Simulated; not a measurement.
## Angle-resolved view of monolayer T-HfTe2

Wanted: the bands by layer, the work function or ionisation potential, and valence spectra of monolayer T-HfTe2. Spin–orbit coupling is left out of the bands unless a step names it.

From the literature, measured:
- Band energy, lower Te 5p valence band against Fermi level: -0.57 eV (ARPES; single layer grown by MBE on HOPG; 10 K; Measured in the low-temperature CDW state, relative to the Fermi level rather than the valence band top; passing remark). “Observation of possible excitonic charge density waves and metal-insulator transitions in atomically thin semimetals”, 2024, arxiv:2401.13886.

Main program and level: unnamed code; DFT, LDA, plane-wave PAW, default files, scalar-relativistic.

## 1. The structure

It takes space group P-3m1 (No. 164, trigonal). Conventional cell: a = 3.992 Å, b = 3.992 Å, c = 7.032 Å, α = 90.00°, β = 90.00°, γ = 120.00°. Nearest to Hf lie 6 Te at 2.89 Å. Te has 3 Hf at 2.89 Å nearest. Farther neighbours and most contacts between anions are not listed.

As a file:

```cif
data_structure
_symmetry_space_group_name_H-M 'P 1'
_symmetry_Int_Tables_number 1
_cell_length_a 3.9924
_cell_length_b 3.9924
_cell_length_c 7.0324
_cell_angle_alpha 90.000
_cell_angle_beta 90.000
_cell_angle_gamma 120.000
_cell_volume 97.07
loop_
_atom_site_label
_atom_site_type_symbol
_atom_site_fract_x
_atom_site_fract_y
_atom_site_fract_z
_atom_site_occupancy
Hf1 Hf 0.00000 0.00000 0.00000 1
Te2 Te 0.66667 0.33333 0.75270 1
Te3 Te 0.33333 0.66667 0.24730 1
```

## 2. The crystal that the slab is cut from

The crystal itself, as given and without relaxation, is the reference for what the surface changes.

File input.yaml:

```yaml
crystal:
  lattice:
    - [3.9924001523, 0.0, 0.0]
    - [-1.9962000762, 3.457519954, 0.0]
    - [0.0, 0.0, 7.03236271]
  atoms:
    - { symbol: Hf, position: [0.0, 0.0, 0.0] }
    - { symbol: Te, position: [0.6666666667, 0.3333333333, 0.75269935] }
    - { symbol: Te, position: [0.3333333333, 0.6666666667, 0.24730065] }
kpoints:
  mp_grid: { grid: [12, 12, 6] }
scf:
  occupations: { method: fermi_dirac, width: 0.05 }
  n_extra_bands: 12
hamiltonian:
  xc: lda
  pseudopotentials: { kind: paw }
output:
  forces: true
  stress: true
  efg: { contact_densities: true }
  dos:
    projected: true
    de: 0.05
    e_range: [-30, 12]
    nscf_kmesh: { grid: [18, 18, 8] }
```

Run with:

```console
dft run input.yaml --threads 2 --pin off --max-ram 4096MiB --backend cpu --events-out ev --progress --plain --runs-dir out
```

Numbers of over 12 decimals in the logs are rounded to 6 here.

The log of the run:

```text
scf.n_extra_bands = 12 over 29 filled bands (N_el = 58.0): the run solves 41 bands
Te, Hf: output.efg is read without spin–orbit coupling, which moves field gradients at and beside such atoms by some per cent and up to a factor of two; PAW files take it under magnetization.noncollinear and magnetization.spin_orbit
Engine: dft, aarch64-unknown-linux-gnu
Pseudopotentials: kind: paw
Pseudopotential: Hf, paw, valence charge 26, recommended cutoff 420 eV (normal), Hf.paw
Pseudopotential: Te, paw, valence charge 16, recommended cutoff 420 eV (normal), Te.paw
Functional definition: SPW92
  exchange = slater_x
  correlation = pw_c
Crystal: 3 atoms, lattice volume = 97.073 Å³
Basis set: ecut = 420 eV, 1943 PW (Γ)
Bands: 41, of which v1, the nominal top of the filled ones, is band 29 counted from 1 (28 counted from 0)
Symmetry: 12 space group operations
Space group: P-3m1 (ITA 164), of the structure as read, at distance tolerance 4.6e-5 Å
k-points: 100 of 864
Non-local potential: Hf, projectors of the file, l = 0: 3, l = 1: 2, l = 2: 2, l = 3: 3
Non-local potential: Te, projectors of the file, l = 0: 2, l = 1: 2, l = 2: 2, l = 3: 2
PAW form: soft (Blöchl's): semilocal exchange-correlation on the pseudo side does not see the compensation charge
PAW frozen core: Hf, regenerated for the run's functional, and the local potential with it (the file was generated under x = pbe(κ = 0.804, μ = 0.219515), c = pbe(β = 0.066725))
PAW frozen core: Te, regenerated for the run's functional, and the local potential with it (the file was generated under x = pbe(κ = 0.804, μ = 0.219515), c = pbe(β = 0.066725))
PAW one-centre angular grid: Hf, 590 points (default); XC on 64 Gauss nodes
PAW one-centre angular grid: Te, 590 points (default); XC on 64 Gauss nodes
Initial density: superposition of atomic densities (neutral atoms: chi_scale 0, normalization atom), corrected by the library's trained network
Initial wavefunctions: pseudopotential atomic-orbital guess
Functional: x = slater, c = lda
SCF iter   1: F=—  HF=-29133.555538 eV  |F-HF|=—  |Δ(HF+E_count)|=         —  Δρ=4.57e-3  dr2=1.73e-2  ethr=1.77e-3  ⟨swp⟩=6.0  Hψ=16685  notcnv=0  defer=164
preconditioner: auto → LDOS  [metal: Δε(μ)=0.058 eV  Ē_g=13.946 eV  σ=0.050 eV  W_gap=0.27  n_scr=22 (ndim 8)  ℏωp=20.6 eV  f_vac=0.110  D(μ)=0.82/eV (n_scr^D=2)  β→1.0]
SCF iter   2: F=—  HF=-29133.554634 eV  |F-HF|=—  |Δ(HF+E_count)|=   9.04e-4  Δρ=2.09e-3  dr2=1.24e-2  ethr=2.98e-5  ⟨swp⟩=2.2  Hψ=8407  notcnv=0  defer=517
SCF iter   3: F=—  HF=-29133.551982 eV  |F-HF|=—  |Δ(HF+E_count)|=   2.65e-3  Δρ=9.36e-4  dr2=3.65e-3  ethr=2.14e-5  ⟨swp⟩=2.1  Hψ=7032  notcnv=0  defer=517
SCF iter   4: F=—  HF=-29133.551331 eV  |F-HF|=—  |Δ(HF+E_count)|=   6.50e-4  Δρ=3.03e-4  dr2=2.02e-4  ethr=6.29e-6  ⟨swp⟩=2.1  Hψ=4282  notcnv=0  defer=517
SCF iter   5: F=—  HF=-29133.551277 eV  |F-HF|=—  |Δ(HF+E_count)|=   5.46e-5  Δρ=6.07e-5  dr2=8.33e-6  ethr=3.49e-7  ⟨swp⟩=3.0  Hψ=6621  notcnv=0  defer=517
SCF iter   6: F=—  HF=-29133.551260 eV  |F-HF|=—  |Δ(HF+E_count)|=   1.63e-5  Δρ=1.71e-5  dr2=1.80e-7  ethr=1.44e-8  ⟨swp⟩=2.1  Hψ=5636  notcnv=0  defer=517
SCF iter   7: F=-29133.551260 eV  HF=-29133.551260 eV  |F-HF|=1.88e-9  |Δ(HF+E_count)|=   7.64e-8  Δρ=4.92e-6  dr2=1.05e-8  ethr=1.72e-10  ⟨swp⟩=11.2  Hψ=21998  notcnv=0
SCF 1 converged in 7 iterations: F = -29133.551260 eV  dr2 = 1.05e-8
  greatest PAW one-centre occupation: 0.999 electrons in one spin orbital (limit 2), on the Te atom at site 2 (counted from 0), in its partial waves of l = 2
NSCF: frozen V_eff on 266 k-points
SCF converged after 7 iterations
Free energy (F): -29133.551260 eV
Harris-Foulkes:  -29133.551260 eV  (|F-HF|=1.88e-9)
Internal energy: -29133.545332 eV  (E = F + TS)
E sigma→0 (E₀):  -29133.548296 eV
Entropy (-TS):   -0.005928 eV (-1.976 meV/atom)
Fermi energy:    9.829912 eV
--- Per-component energies (eV) ---
  E_band       = -724.319490
  E_kinetic    = 783.833041
  E_local      = -10715.703448  (includes V_loc(G=0)·N_el)
  E_nonlocal   = -1842.143092
  E_hartree    = 5436.127175
  E_xc         = -543.762448
  E_vxc        = -474.461398  (∫ρ·V_xc dr)
  E_paw        = -15704.982495  (= ΣΔE_a)
  E_vpaw       = 651.899820  (= ΣTr[D̂ρ^β])
  E_aug_tail   = -0.000381  (compensation charges beyond the density's cutoff)
  E_ewald      = -6550.728250
  E_core_change = 3.814565  (= ΣΔE_core)
  E_smearing   = -0.005928  (= −TS)
  E_closure    = 0.000000  (closes the sum)
  Σ components = -29133.551260   (vs F -29133.551260, Δ=0.00e0)
--- Forces (eV/Å), atoms counted from 1 ---
  atom   1  Hf     0.00000000     0.00000000     0.00000000
  atom   2  Te    -0.00000000     0.00000000     0.21549640
  atom   3  Te     0.00000000    -0.00000000    -0.21549640
  max |Σ_I F_I| component: 1.16e-18 eV/Å
--- Stress (GPa, compression-positive) ---
       -3.995921      -0.000000      -0.000000
       -0.000000      -3.995921       0.000000
       -0.000000       0.000000      -2.978400
  P = ⅓ Tr σ = -3.6567 GPa (-36.567 kbar)
--- PAW observables at the nuclei: V_zz in 10²¹ V/m², potentials from the cell's mean, atoms counted from 1 ---
  atom   1  Hf V_zz =   -11.138288   η = 0.0000   by run symmetry: allowed
            electrostatic potential = -14174.090374 V   contact ρ = 7500182.009796 e/Å³
  atom   2  Te V_zz =    -4.958586   η = 0.0000   by run symmetry: allowed
            electrostatic potential = -8648.738019 V   contact ρ = 1462953.725286 e/Å³
  atom   3  Te V_zz =    -4.958586   η = 0.0000   by run symmetry: allowed
            electrostatic potential = -8648.738019 V   contact ρ = 1462953.725286 e/Å³
--- Band table (eV; the first three rows and the last of 100) ---
  k-point 0: bands = [... 25 lower, 7.6753, 9.6608, 10.1841, 10.1841, 10.6521, 10.6787, 10.6787, 13.7849, ... 8 higher]
  k-point 1: bands = [... 25 lower, 7.6838, 9.0804, 10.1503, 10.1503, 10.6755, 10.6755, 10.8875, 13.9001, ... 8 higher]
  k-point 2: bands = [... 25 lower, 7.7011, 8.1584, 10.0844, 10.0844, 10.6687, 10.6687, 11.0687, 14.0595, ... 8 higher]
  k-point 99: bands = [... 25 lower, 6.1020, 7.1642, 7.8653, 7.8653, 11.2543, 11.6113, 11.6113, 14.0438, ... 8 higher]
```

It took 26 s on 2 threads of Arm Neoverse V2, shared host; peak memory 0.71 GiB; 51 s of CPU time.

The column dr2 measures how far the density is from self-consistency, as an energy; F and HF (Harris–Foulkes) agree once it is small.

This step gave:

```yaml
free_energy: -29133.5513 eV
energy_at_zero_smearing: -29133.5483 eV
smearing_term_ts: 0.005928 eV
fermi_energy: 9.830 eV
symmetry_operations: 12
pressure: -3.657 GPa
zero_of_energy: Fermi level
share_of_occupied_states_in_no_projected_shell: 0.005 of the occupied states in the window
dos_at_the_fermi_level: 0.5349 states/eV/cell
```

The DOS has structure finer than the step of the table below, so its rows give means over 1 eV, whole bins alone (the curve runs from -14.4 to 8.57 eV). Peaks (eV: height): total -12.9: 140; Hf 4f -12.9: 140; Te 5p -3.7: 3.36, -2.5: 3.90, -2.1: 4.50, -1.3: 2.73; Hf 5d -2.1: 2.83, 0.9: 2.37, 2.3: 6.64, 3.4: 2.18; Te 5s -10.6: 6.27.

* holds the states left over by the projection beside any projected weight of its own. DOS against E, zero at the Fermi level; means over each step; 7 of 8 lines; values in states/eV/cell:

```csv
E (eV),total,Hf 4f,Te 5p,Hf 5d,Te 5s,Hf 6s,Hf 6p*
-13,14.0,14.0,0.00413,0.00105,0.0185,8.0e-4,1.2e-4
-12,0.401,0.00162,0.0105,0.00123,0.273,0.114,0.00107
-11,3.38,0.0172,0.0605,0.306,2.83,0.151,0.0171
-10,0.217,0.00134,0.00248,0.0163,0.195,7.4e-4,0.00150
-9,0,0,0,0,0,0,0
-8,0,0,0,0,0,0,0
-7,0,0,0,0,0,0,0
-6,0,0,0,0,0,0,0
-5,0.691,0,0.421,0.121,0.0211,0.122,0.00496
-4,2.48,4.0e-4,1.74,0.378,0.109,0.211,0.0335
-3,2.49,5.4e-4,1.75,0.619,0.0411,0.0404,0.0424
-2,4.10,0.00107,2.80,1.12,0.0829,0.0286,0.0620
-1,1.96,0.00117,1.59,0.290,0.0283,0.0100,0.0400
0,0.824,2.6e-4,0.324,0.453,0.0119,0.0149,0.0197
1,1.80,2.7e-4,0.347,1.35,0.0154,0.0332,0.0508
2,3.60,4.6e-4,0.604,2.73,0.0148,0.166,0.0787
3,1.49,0,0.424,0.719,0.0490,0.0600,0.235
4,2.69,0,0.839,1.04,0.0897,0.185,0.539
5,2.11,0,0.431,0.361,0.107,0.318,0.892
6,2.00,0,0.233,0.118,0.0547,0.262,1.33
7,2.45,0,0.0935,0.0831,0.0137,0.0544,2.21
8,3.00,0,0.0813,0.0491,0.00966,0.0616,2.79
```

Recipe: projected DOS times atomic cross section and asymmetry factor (linear light, 0° from the polarisation), occupied states only, Fermi edge at 300 K, a Lorentzian width of 0.05 eV growing by 0.05 eV per eV of binding energy, and a resolution of 0.1 eV. Curves are cut 10 eV under the photon energy, above any shell that the free atom's threshold puts out of reach, or at the lower edge of the window: 11.2 eV at 21.2 eV, 14.4 eV at 100 eV, 14.4 eV at 1486.7 eV and 14.4 eV at 5414.7 eV. Matrix elements of the solid and inelastic losses aren't modelled, nor non-dipole terms, which matter above 3 keV.

Share of each shell in the spectrum's area (%), by photon energy:

```csv
shell,21.2 eV,100 eV,1486.7 eV,5414.7 eV
Hf 5d,35.4,4.4,2.8,7.7
Hf 4f,0.0,88.4,87.1,44.3
Te 5s,0.3,5.1,3.7,22.6
Te 5p,64.1,1.9,6.1,24.0
```

Cross sections used, in Mb an electron:

```csv
shell,21.2 eV,100 eV,1486.7 eV,5414.7 eV
Hf 5d,4.4,0.045,1.0e-3,4.1e-5
Hf 4f,-,0.39,0.0073,6.2e-5
Te 5s,0.034,0.042,8.4e-4,7.4e-5
Te 5p,1.4,0.020,6.2e-4,3.9e-5
```

At this lattice the functional leaves a pressure of -3.7 GPa, which narrows the bands against the functional's own equilibrium. At the Fermi level the DOS is 0.53 states/eV a cell, and on the broadened curves Hf 5d holds 53 % of the total there.

## 3. Relaxation

System of this step: HfTe2. The cell holds 3 atoms: 2 Te and 1 Hf. Its edges and angles: a = 3.992 Å, b = 3.992 Å, c = 18.478 Å, α = 90.0°, β = 90.0°, γ = 120.0°. It derives from HfTe2. How the cell was made: sheets cut from a layered crystal; 1 sheet. Regions: L1, 1 atom (1 Te); L2, 1 atom (1 Hf); L3, 1 atom (1 Te). Vacuum lies along c.

Levels and vacuum steps follow bond lengths, so the atoms are relaxed first. A dispersion term is on. Its parameters are those fitted for PBE, a rough choice beside LDA, which binds strongly by itself.

File input.yaml:

```yaml
crystal:
  lattice:
    - [3.992400152, 0.0, 0.0]
    - [-1.996200076, 3.457519954, 0.0]
    - [0.0, 0.0, 18.4782157384]
  atoms:
    - { symbol: Te, position: [0.333333333, 0.666666667, 0.594116656] }
    - { symbol: Hf, position: [0.0, 0.0, 0.5] }
    - { symbol: Te, position: [0.666666667, 0.333333333, 0.405883344] }
kpoints:
  mp_grid: { grid: [12, 12, 1] }
scf:
  occupations: { method: fermi_dirac, width: 0.05 }
  n_extra_bands: 8
hamiltonian:
  xc: lda
  pseudopotentials: { kind: paw }
  dispersion: d3bj
output:
  forces: true
  write_potential: true
  volumetric_format: []
relax:
  f_tol: 0.03
  max_steps: 45
  cell: { fix: [c, alpha, beta] }
```

The log of the run:

```text
Warning: the engine holds no damping parameters fitted to this dispersion correction and functional, so the run takes those fitted to pbe (hamiltonian.dispersion, under Limitations)
[...]
Crystal: 3 atoms, lattice volume = 255.070 Å³
Basis set: ecut = 420 eV, 5041 PW (Γ)
Bands: 37, of which v1, the nominal top of the filled ones, is band 29 counted from 1 (28 counted from 0)
Symmetry: 12 space group operations
[...]
k-points: 19 of 144
[...]
SCF iter   1: F=—  HF=-29134.274511 eV  |F-HF|=—  |Δ(HF+E_count)|=         —  Δρ=2.79e-3  dr2=1.36e-2  ethr=1.77e-3  ⟨swp⟩=8.7  Hψ=3181  notcnv=0  defer=6
[...]
SCF iter   7: F=-29134.271317 eV  HF=-29134.271317 eV  |F-HF|=7.63e-9  |Δ(HF+E_count)|=   1.12e-7  Δρ=3.13e-6  dr2=2.53e-8  ethr=1.72e-10  ⟨swp⟩=7.7  Hψ=4804  notcnv=0
SCF 1 converged in 7 iterations: F = -29134.271317 eV  dr2 = 2.53e-8
[...]
relax step   1: F+E_penalty+E_count = -29134.27131722 eV  Δ(F+E_penalty+E_count) = +0.000e0 eV  max|allowed force component| = 4.654e-1 eV/Å  Δτ_max = 0.0000 Å  P = -1.712 GPa  Ω = 255.070 Å³  fix = [c, alpha, beta]  reactions: c -1.025 GPa  (7 SCF iters, dr2 threshold 1.00e-7 eV, accepted)
Crystal: 3 atoms, lattice volume = 232.835 Å³
Basis set: ecut = 420 eV, 4561 PW (Γ)
[...]
iter 1 solved again at ethr=6.38e-4 eV; its pass at ethr=3.10e-3 eV (dr2=3.70e-1 eV) is discarded
[...]
SCF iter   7: F=-29134.369622 eV  HF=-29134.369622 eV  |F-HF|=9.94e-8  |Δ(HF+E_count)|=   9.99e-7  Δρ=6.97e-6  dr2=1.86e-7  ethr=5.17e-10  ⟨swp⟩=10.6  Hψ=5280  notcnv=0
SCF 2 converged in 7 iterations: F = -29134.369622 eV  dr2 = 1.86e-7
relax step   2: F+E_penalty+E_count = -29134.36962212 eV  Δ(F+E_penalty+E_count) = -9.830e-2 eV  max|allowed force component| = 8.308e-1 eV/Å  Δτ_max = 0.0445 Å  P = +1.121 GPa  Ω = 232.835 Å³  energy of the carried Pulay correction = +1.847e-3 eV  fix = [c, alpha, beta]  reactions: c +1.931 GPa  (7 SCF iters, dr2 threshold 3.00e-7 eV, accepted)
Crystal: 3 atoms, lattice volume = 221.709 Å³
Basis set: ecut = 420 eV, 4345 PW (Γ)
[...]
SCF iter   7: F=-29134.419474 eV  HF=-29134.419474 eV  |F-HF|=2.65e-8  |Δ(HF+E_count)|=   4.61e-8  Δρ=4.11e-6  dr2=2.04e-8  ethr=5.17e-10  ⟨swp⟩=8.2  Hψ=5596  notcnv=0
SCF 3 converged in 7 iterations: F = -29134.419474 eV  dr2 = 2.04e-8
relax step   3: F+E_penalty+E_count = -29134.41947382 eV  Δ(F+E_penalty+E_count) = -4.985e-2 eV  max|allowed force component| = 2.517e-1 eV/Å  Δτ_max = 0.1438 Å  P = -0.092 GPa  Ω = 221.709 Å³  energy of the carried Pulay correction = +2.886e-3 eV  fix = [c, alpha, beta]  reactions: c -0.674 GPa  (7 SCF iters, dr2 threshold 3.00e-7 eV, accepted)
[...]
relax step   4: F+E_penalty+E_count = -29134.43672518 eV  Δ(F+E_penalty+E_count) = -1.725e-2 eV  max|allowed force component| = 2.578e-2 eV/Å  Δτ_max = 0.0512 Å  P = -0.059 GPa  Ω = 229.214 Å³  energy of the carried Pulay correction = +2.176e-3 eV  fix = [c, alpha, beta]  reactions: c -0.071 GPa  (6 SCF iters, dr2 threshold 3.00e-7 eV, accepted)
[...]
relax step   5: F+E_penalty+E_count = -29134.43683715 eV  Δ(F+E_penalty+E_count) = -1.120e-4 eV  max|allowed force component| = 1.944e-3 eV/Å  Δτ_max = 0.0014 Å  P = +0.003 GPa  Ω = 228.891 Å³  energy of the carried Pulay correction = +2.205e-3 eV  fix = [c, alpha, beta]  reactions: c -0.002 GPa  (6 SCF iters, dr2 threshold 6.95e-9 eV, accepted)
[...]
SCF iter   7: F=-29134.434962 eV  HF=-29134.434962 eV  |F-HF|=2.18e-11  |Δ(HF+E_count)|=  7.28e-12  Δρ=4.91e-8  dr2=2.49e-12  ethr=1.00e-12  ⟨swp⟩=8.2  Hψ=3488  notcnv=0
SCF 6 converged in 7 iterations: F = -29134.434962 eV  dr2 = 2.49e-12
relax step   6: F+E_penalty+E_count = -29134.43496178 eV  Δ(F+E_penalty+E_count) = +1.875e-3 eV  max|allowed force component| = 2.194e-3 eV/Å  Δτ_max = 0.0000 Å  P = -0.001 GPa  Ω = 228.891 Å³  fix = [c, alpha, beta]  reactions: c -0.003 GPa  stress off target by 3.72e-4 GPa on what of the cell is left free  SCF on the basis re-selected at this cell (its energy is not comparable with the rows above)  (7 SCF iters)
basis re-selected at this cell: Δ(F+E_penalty+E_count) = +1.875e-3 eV, ΔP = -0.004 GPa vs the last step (what re-selecting the basis moved, of the pressure what is left beyond the Pulay correction that the steps carried, after the strain that the cell walked since its last selection, with what the two solves' SCF thresholds leave and, on support functions, any second-order correction that the steps lacked; it is no m [...]
WARN: The output density's exchange-correlation potential varies sharply where the density is thin. Do not read a vacuum level from v_tot or v_xc, or from such a field of the output density. On a cell that repeats whose density bears no net charge and no dipole along the vacuum's axis use v_es (v_loc + v_h of the components); under efield.dipole_correction with no amplitude use v_es + v_field, which holds any externa [...]
SCF converged after 7 iterations
Free energy (F): -29134.434962 eV
[...]
Internal energy: -29134.428374 eV  (E = F + TS)
E sigma→0 (E₀):  -29134.431668 eV
Entropy (-TS):   -0.006588 eV (-2.196 meV/atom)
Fermi energy:    1.281374 eV
[...]
--- Forces (eV/Å), atoms counted from 1 ---
  atom   1  Te    -0.00000000    -0.00000000     0.00219373
  atom   2  Hf     0.00000000     0.00000000     0.00000000
  atom   3  Te     0.00000000     0.00000000    -0.00219373
  max |Σ_I F_I| component: 2.31e-18 eV/Å
--- Stress (GPa, compression-positive) ---
       -0.000372      -0.000000      -0.000000
       -0.000000      -0.000372       0.000000
       -0.000000       0.000000      -0.003472
  P = ⅓ Tr σ = -0.0014 GPa (-0.014 kbar)
--- Band table (eV; the first three rows and the last of 19) ---
  k-point 0: bands = [... 25 lower, -0.4967, -0.3379, 2.1576, 2.1576, 2.1801, 2.4117, 2.4117, 5.3823, ... 4 higher]
  k-point 1: bands = [... 25 lower, -0.4702, 0.0371, 1.1662, 1.6216, 2.2067, 2.8357, 2.9356, 5.3231, ... 4 higher]
  k-point 2: bands = [... 25 lower, -0.4247, -0.1914, 0.2729, 1.0787, 2.0146, 3.1343, 3.4302, 4.8051, ... 4 higher]
  k-point 18: bands = [... 25 lower, -2.5461, -1.3507, -0.9240, -0.9240, 3.2301, 3.4764, 3.4764, 5.5545, ... 4 higher]
--- Relaxed structure (5 steps of the walk, 5 accepted, 1 SCFs on fresh bases) ---
  F+E_penalty+E_count = -29134.43496178 eV   max|allowed force component| = 2.194e-3 eV/Å   (the final SCF, on the basis selected at the relaxed cell)
  cell:  # Å, volume = 228.8907 Å³
    - [3.781976, 0.0, 0]
    - [-1.890988, 3.275287, 0]
    - [0, 0, 18.4782157384]
  atoms:
    - { symbol: Te, position: [0.333333, 0.666667, 0.596640] }
    - { symbol: Hf, position: [0, 0, 0.500000] }
    - { symbol: Te, position: [0.666667, 0.333333, 0.403360] }
```

Run time: 23 s. Hardware: 2 threads; peak memory 0.55 GiB.

The steps of the relaxation:

```csv
step,energy less that of the first step (eV),largest force component (eV/Å),pressure (GPa),volume (Å³)
1,0.0000,0.4654,-1.71,255.07
2,-0.0983,0.8308,1.12,232.83
3,-0.1482,0.2517,-0.09,221.71
4,-0.1654,0.0258,-0.06,229.21
5,-0.1655,0.0019,0.00,228.89
6*,-0.1636,0.0022,0.00,228.89
```

Relaxation steps marked * repeat the geometry before them on a plane-wave basis chosen anew for their cell, so energy and pressure can jump there.

The run keeps the 12 symmetry operations that it works with, so distortions that break them were not tested.

```csv
cell as run,before,after,change
a (Å),3.992,3.782,-5.3 %
b (Å),3.992,3.782,-5.3 %
```

The atoms that moved most (Å, along periodic axes as changes of fractional coordinates times the final cell, across vacuum about the mean position):

```csv
atom,dx,dy,dz,length
Te3,0.000,0.000,-0.047,0.047
Te1,0.000,0.000,0.047,0.047
```

Final coordinates:

```xyz
3
Lattice="3.7820 0.0000 0.0000 -1.8910 3.2753 0.0000 0.0000 0.0000 18.4782" Properties=species:S:1:pos:R:3
Te    0.0000    2.1835   11.0248
Hf    0.0000    0.0000    9.2391
Te    1.8910    1.0918    7.4534
```

This step gave:

```yaml
free_energy: -29134.4350 eV
energy_at_zero_smearing: -29134.4317 eV
smearing_term_ts: 0.006588 eV
fermi_energy: 1.281 eV
pressure: -0.001405 GPa
work_function_upper_face: 4.957 eV
work_function_lower_face: 4.957 eV
```

The relaxation ends with a largest force component of 0.0022 eV/Å.

[end of part 1 of 3]

[Logs are printed without paths, hosts, clocks, repeated set-up lines and the standing remarks that a program may print on its own settings, such as how far it seeks lower states.]

[Hosts, paths, dates, database ids (printed as entryN), source tags and the programs' standing remarks are cut or masked in the printed files.]

[Maps of the electrostatic potential energy from the program leave out the sawtooth potential of an applied field or a dipole correction, so their vacuum need not be flat; work functions include it.]
